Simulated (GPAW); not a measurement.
# Cost against accuracy in the optics of CdS (Greenockite), part 2 of 2

Aim: to see which settings the spectrum of CdS (Greenockite) depends on, and what each costs. The cell comes from an older database entry, whose edges can differ from later determinations, mostly by under a per cent.

GPAW 26.7.0; DFT, LDA, plane-wave PAW (GPAW data sets), scalar-relativistic, RPA, optical limit.

So far, electronic dielectric constant ε∞, mean over x, y and z (by symmetry where fewer were run): step 4 (dielectric function, RPA) 6.74.

The database entry behind the starting cell differs from later determinations by our own check (about 0.35 % long), so it need not match the best structure at ambient conditions.

**7. Scissors of 1.2 eV**

A scissors shift moves all empty bands up rigidly, as a cheap stand-in for the quasiparticle correction.

df.py

```python
from gpaw.response.df import DielectricFunction

df = DielectricFunction('full.gpw', frequencies={'type': 'nonlinear', 'domega0': 0.03, 'omega2': 8},
                        ecut=50,
                        eta=0.15,
                        nbands=90,
                        eshift=1.2,
                        txt='df.txt')
for direction in ['x', 'z']:
    df.get_dielectric_function(xc='RPA', direction=direction, filename=f'df_{direction}.csv')
```

The run is started by

```bash
$ OMP_NUM_THREADS=1 python df.py
```

Numbers of over 12 decimals in the logs are rounded to 6 here.

The log of the run:

```text
Using integrator: PointIntegrator
NonLinearFrequencyDescriptor(from 0.000 to 56.140 eV, 480 points)
Nonperiodic BCs:  [False False False]
Using integrator: PointIntegrator
NonLinearFrequencyDescriptor(from 0.000 to 56.140 eV, 480 points)
Nonperiodic BCs:  [False False False]

Calculating chi0 body with:
    Ground state adapter containing:
    Number of spins: 1
    Number of kpoints: 405
    Number of irreducible kpoints: 50
    Number of completely occupied states: 18
    Number of partially occupied states: 18

    Linear response parametrization:
    q_c: [0.0, 0.0, 0.0]
[...]
Calculating chi0 optical extensions with:
    Ground state adapter containing:
    Number of spins: 1
    Number of kpoints: 405
    Number of irreducible kpoints: 50
    Number of completely occupied states: 18
    Number of partially occupied states: 18

    Linear response parametrization:
    Number of frequency points: 480
    Planewave cutoff: 50.0
    Number of bands: 90
    Number of planewaves: 97
    Broadening (eta): 0.15
Integrating chi0 head and wings.

Symmetries of q_c:
    Direct symmetries (Uq -> q): 6
    Indirect symmetries (TUq -> q): 6
In total 12 allowed symmetries.

50 groups of equivalent kpoints. 87.654321% reduction.

Integral kind: spectral function wings
```

Elapsed: 1.8 min, on 1 thread of Arm Neoverse N1, shared host; peak memory 0.47 GiB.

This step gave:

* electronic dielectric constant ε∞, mean over x, y and z (by symmetry where fewer were run): 5.312
* main peak of Im epsilon, first axis: 5.136 eV

The Im ε, E ∥ x has structure finer than the step of the table below, so its rows give means over 0.5 eV, whole bins alone (the curve runs from 0 to 14.0 eV). Peaks (eV: height): base run 1.70: 2.62, 3.18: 3.93, 3.94: 6.45, 4.93: 6.31, 5.47: 5.60, 6.28: 5.76, 7.79: 5.45; scissors of 1.2 eV 2.90: 2.64, 4.38: 3.95, 5.12: 6.47, 6.12: 6.34, 6.66: 5.63, 7.50: 5.79, 8.96: 5.49.

The runs together, line E ∥ x. The Im ε, E ∥ x by photon energy; means over each step:

```
photon energy (eV)  base run  scissors of 1.2 eV
               0.5     0.435              0.0329
               1.0      1.50              0.0832
               1.5      1.41               0.239
               2.0      1.73                1.50
               2.5      2.01               0.923
               3.0      3.00                1.88
               3.5      3.23                2.00
               4.0      5.76                2.31
               4.5      5.43                3.29
               5.0      5.61                5.07
               5.5      4.91                5.34
               6.0      5.03                6.04
               6.5      5.50                5.04
               7.0      4.58                4.69
               7.5      4.74                5.62
               8.0      4.81                4.88
               8.5      3.43                4.58
               9.0      2.69                5.14
               9.5      2.16                3.94
              10.0      1.95                2.99
              10.5      1.55                2.40
              11.0      1.58                2.11
              11.5      1.38                1.67
              12.0      1.10                1.60
              12.5      1.04                1.51
              13.0     0.878                1.20
              13.5     0.803                1.09
```

ε∞ goes from 6.74 to 5.31, at about the same cost with the bands' step included (this step alone took 1.8 min, against 99 s).

**8. Scissors of 1.6 eV**

Changes to df.py since step 7:

```diff
@@ -6,3 +6,3 @@
                         nbands=90,
-                        eshift=1.2,
+                        eshift=1.6,
                         txt='df.txt')
```

The run is started by

```bash
$ OMP_NUM_THREADS=1 python df.py
```

The log of the run:

```text
Using integrator: PointIntegrator
NonLinearFrequencyDescriptor(from 0.000 to 56.140 eV, 480 points)
Nonperiodic BCs:  [False False False]
Using integrator: PointIntegrator
NonLinearFrequencyDescriptor(from 0.000 to 56.140 eV, 480 points)
Nonperiodic BCs:  [False False False]

Calculating chi0 body with:
    Ground state adapter containing:
    Number of spins: 1
    Number of kpoints: 405
    Number of irreducible kpoints: 50
    Number of completely occupied states: 18
    Number of partially occupied states: 18

    Linear response parametrization:
    q_c: [0.0, 0.0, 0.0]
[...]
Calculating chi0 optical extensions with:
    Ground state adapter containing:
    Number of spins: 1
    Number of kpoints: 405
    Number of irreducible kpoints: 50
    Number of completely occupied states: 18
    Number of partially occupied states: 18

    Linear response parametrization:
    Number of frequency points: 480
    Planewave cutoff: 50.0
    Number of bands: 90
    Number of planewaves: 97
    Broadening (eta): 0.15
Integrating chi0 head and wings.

Symmetries of q_c:
    Direct symmetries (Uq -> q): 6
    Indirect symmetries (TUq -> q): 6
In total 12 allowed symmetries.

50 groups of equivalent kpoints. 87.654321% reduction.

Integral kind: spectral function wings
```

Elapsed: 1.7 min, on 1 thread; peak memory 0.47 GiB.

Read-outs, printed or worked out from the files:

| Item | Value |
| --- | --- |
| electronic dielectric constant ε∞, mean over x, y and z (by symmetry where fewer were run) | 5.024 |
| main peak of Im epsilon, first axis | 5.536 eV |

The Im ε, E ∥ x has structure finer than the step of the table below, so its rows give means over 0.5 eV, whole bins alone (the curve runs from 0 to 14.0 eV). Peaks (eV: height): base run 1.70: 2.62, 3.18: 3.93, 3.94: 6.45, 4.93: 6.31, 5.47: 5.60, 6.28: 5.76, 7.79: 5.45; scissors of 1.6 eV 3.30: 2.65, 4.79: 3.92, 5.51: 6.44, 6.55: 6.36, 7.04: 5.59, 7.91: 5.80, 9.35: 5.49.

The runs together, line E ∥ x. Im ε, E ∥ x against photon energy; means over each step:

```
photon energy (eV)  base run  scissors of 1.6 eV
               0.5     0.435              0.0227
               1.0      1.50              0.0523
               1.5      1.41               0.108
               2.0      1.73               0.338
               2.5      2.01                1.59
               3.0      3.00                1.10
               3.5      3.23                1.83
               4.0      5.76                2.06
               4.5      5.43                2.67
               5.0      5.61                3.18
               5.5      4.91                5.58
               6.0      5.03                5.36
               6.5      5.50                5.93
               7.0      4.58                4.96
               7.5      4.74                4.81
               8.0      4.81                5.66
               8.5      3.43                4.71
               9.0      2.69                4.64
               9.5      2.16                5.09
              10.0      1.95                3.71
              10.5      1.55                2.87
              11.0      1.58                2.28
              11.5      1.38                2.08
              12.0      1.10                1.61
              12.5      1.04                1.62
              13.0     0.878                1.47
              13.5     0.803                1.16
```

ε∞ goes from 6.74 to 5.02, at about the same cost with the bands' step included (this step alone took 1.7 min, against 99 s).

**9. Scissors of 2 eV**

Changes to df.py since step 8:

```diff
@@ -6,3 +6,3 @@
                         nbands=90,
-                        eshift=1.6,
+                        eshift=2.0,
                         txt='df.txt')
```

The run is started by

```bash
$ OMP_NUM_THREADS=1 python df.py
```

The log of the run:

```text
Using integrator: PointIntegrator
NonLinearFrequencyDescriptor(from 0.000 to 56.140 eV, 480 points)
Nonperiodic BCs:  [False False False]
Using integrator: PointIntegrator
NonLinearFrequencyDescriptor(from 0.000 to 56.140 eV, 480 points)
Nonperiodic BCs:  [False False False]

Calculating chi0 body with:
    Ground state adapter containing:
    Number of spins: 1
    Number of kpoints: 405
    Number of irreducible kpoints: 50
    Number of completely occupied states: 18
    Number of partially occupied states: 18

    Linear response parametrization:
    q_c: [0.0, 0.0, 0.0]
[...]
Calculating chi0 optical extensions with:
    Ground state adapter containing:
    Number of spins: 1
    Number of kpoints: 405
    Number of irreducible kpoints: 50
    Number of completely occupied states: 18
    Number of partially occupied states: 18

    Linear response parametrization:
    Number of frequency points: 480
    Planewave cutoff: 50.0
    Number of bands: 90
    Number of planewaves: 97
    Broadening (eta): 0.15
Integrating chi0 head and wings.

Symmetries of q_c:
    Direct symmetries (Uq -> q): 6
    Indirect symmetries (TUq -> q): 6
In total 12 allowed symmetries.

50 groups of equivalent kpoints. 87.654321% reduction.

Integral kind: spectral function wings
```

Wall time 100 s (1 thread); peak memory 0.47 GiB.

Read-outs, printed or worked out from the files:

| Property | Result |
| --- | --- |
| electronic dielectric constant ε∞, mean over x, y and z (by symmetry where fewer were run) | 4.781 |
| main peak of Im epsilon, first axis | 5.936 eV |

The Im ε, E ∥ x has structure finer than the step of the table below, so its rows give means over 0.5 eV, whole bins alone (the curve runs from 0 to 14.0 eV). Peaks (eV: height): base run 1.70: 2.62, 3.18: 3.93, 3.94: 6.45, 4.93: 6.31, 5.47: 5.60, 6.28: 5.76, 7.79: 5.45; scissors of 2 eV 3.72: 2.64, 5.17: 3.95, 5.92: 6.47, 6.93: 6.36, 7.44: 5.58, 8.27: 5.79, 9.75: 5.50.

The runs together, line E ∥ x. Im ε, E ∥ x against photon energy; means over each step:

```
photon energy (eV)  base run  scissors of 2 eV
               0.5     0.435            0.0167
               1.0      1.50            0.0369
               1.5      1.41            0.0673
               2.0      1.73             0.133
               2.5      2.01             0.512
               3.0      3.00              1.56
               3.5      3.23              1.45
               4.0      5.76              1.77
               4.5      5.43              2.04
               5.0      5.61              3.02
               5.5      4.91              3.27
               6.0      5.03              5.80
               6.5      5.50              5.48
               7.0      4.58              5.66
               7.5      4.74              4.95
               8.0      4.81              5.06
               8.5      3.43              5.54
               9.0      2.69              4.62
               9.5      2.16              4.79
              10.0      1.95              4.89
              10.5      1.55              3.51
              11.0      1.58              2.76
              11.5      1.38              2.22
              12.0      1.10              2.00
              12.5      1.04              1.59
              13.0     0.878              1.62
              13.5     0.803              1.42
```

ε∞ goes from 6.74 to 4.78, at about the same cost with the bands' step included (this step alone took 100 s, against 99 s).

**10. The ladder**

Times include the step that made the bands; memory is that of the last step alone.

Times are for 1 thread of Arm Neoverse N1, shared host. Results by setting:

```
no.                       run  electronic dielectric constant ε∞, mean over x, y and z (by symmetry where fewer were run)    time  memory (GiB)
  1  dielectric function, RPA                                                                                       6.737  15 min          0.47
  2        scissors of 0.4 eV                                                                                       6.113  15 min          0.47
  3        scissors of 0.8 eV                                                                                       5.663  15 min          0.47
  4        scissors of 1.2 eV                                                                                       5.312  15 min          0.47
  5        scissors of 1.6 eV                                                                                       5.024  15 min          0.47
  6          scissors of 2 eV                                                                                       4.781  15 min          0.47
```

**11. What came out**

```json
{
 "electronic dielectric constant ε∞, mean over x, y and z (by symmetry where fewer were run) (RPA)": "6.74"
}
```

In words: ε∞ moves most in “scissors of 2 eV” (-29 %), “scissors of 1.6 eV” (-25 %) and “scissors of 1.2 eV” (-21 %). On the mesh the gap is 0.89 eV and the least direct gap 0.89 eV. Across the runs of step 10 the electronic dielectric constant ε∞, mean over x, y and z (by symmetry where fewer were run) runs from 4.78 (scissors of 2 eV) to 6.74 (dielectric function, RPA). Excitons and phonon-assisted transitions are missing; LDA gaps are as a rule too small, which pulls the onset down and ε∞ up. In this version of GPAW the matrix elements of the optical limit are incomplete, which can lower ε − 1 by up to a tenth where first-row anions or d states rule, and shift it by more in d metals. In the base run the sum runs over mesh points 0.19 Å⁻¹ apart with no interpolation, so peaks are partly noise of the mesh; over so small a direct gap single mesh points weigh heavily, so ε∞, n and their changes from run to run can be far off.

[Machine, clock and banner lines and Python warnings are left out of the logs.]

[Logs are printed without paths, hosts, clocks, repeated set-up lines and the standing remarks that a program may print on its own settings, such as how far it seeks lower states.]

[Hosts, paths, dates, database ids (printed as entryN), source tags and the programs' standing remarks are cut or masked in the printed files.]
